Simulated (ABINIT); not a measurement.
Planning a run of ABINIT 10.8.3 on CaO (P6_3/mmc). The input:

```
acell 3*1.0 Angstrom
rprim 
  3.991975824494 -0.000000000024 0.000000000000
  -1.995987912227 3.457152475317 0.000000000000
  0.000000000000 0.000000000000 4.784840010000
ntypat 2
znucl 20 8
natom 4
typat 1 1 2 2
xred 
  0.333333333333 0.666666666667 0.750000000000
  0.666666666667 0.333333333333 0.250000000000
  0.333333333333 0.666666666667 0.250000000000
  0.666666666667 0.333333333333 0.750000000000
pp_dirpath "pseudos"
pseudos "Ca.upf, O.upf"
ecut 36
ngkpt 3 3 2
nshiftk 1
shiftk 0 0 0
kptopt 1
chksymbreak 0
istwfk *1
occopt 1
irdwfk 1
optdriver 4
nband 59
gwcalctyp 10
ecutsigx 36
symsigma 1
nkptgw 6
kptgw 
  0.0000000000 0.0000000000 0.0000000000
  0.3333333333 0.0000000000 0.0000000000
  0.3333333333 0.3333333333 0.0000000000
  0.0000000000 0.0000000000 0.5000000000
  0.3333333333 0.0000000000 0.5000000000
  0.3333333333 0.3333333333 0.5000000000
bdgw 
  11 28
  11 28
  11 28
  11 28
  11 28
  11 28
ecuteps 3.9
irdscr 1
ppmodel 1
indata_prefix "in"
outdata_prefix "out"
tmpdata_prefix "tmp"
```

```sh
OMP_NUM_THREADS=1 mpirun -n 8 abinit run.abi > log
```

Estimate wall time and host memory on 8 MPI ranks of Arm Neoverse V1, shared host.

It took 16 s; on shared hardware allow 8.1 s to 32 s. Peak host memory was 2.2 GiB.

[Paths, hosts, dates, memory and timing lines, banners, echoed tables and standing remarks are left out of the program output.]

[Logs are printed without paths, hosts, clocks, repeated set-up lines and the standing remarks that a program may print on its own settings, such as how far it seeks lower states.]

[Runs of the session that timed out or met a known fault of the program may be left out.]

[Hosts, paths, dates, database ids (printed as entryN), source tags and the programs' standing remarks are cut or masked in the printed files.]

[G0W0 gaps are taken among the corrected bands and points alone; a level outside them can change the order at an edge.]

[Where the unnamed code stands beside ABINIT at settings called matched, ABINIT's density can come from a denser mesh and the files from another edition; pairs whose starting gaps differed by over 0.03 eV were left out, so agreement reads better than it is.]
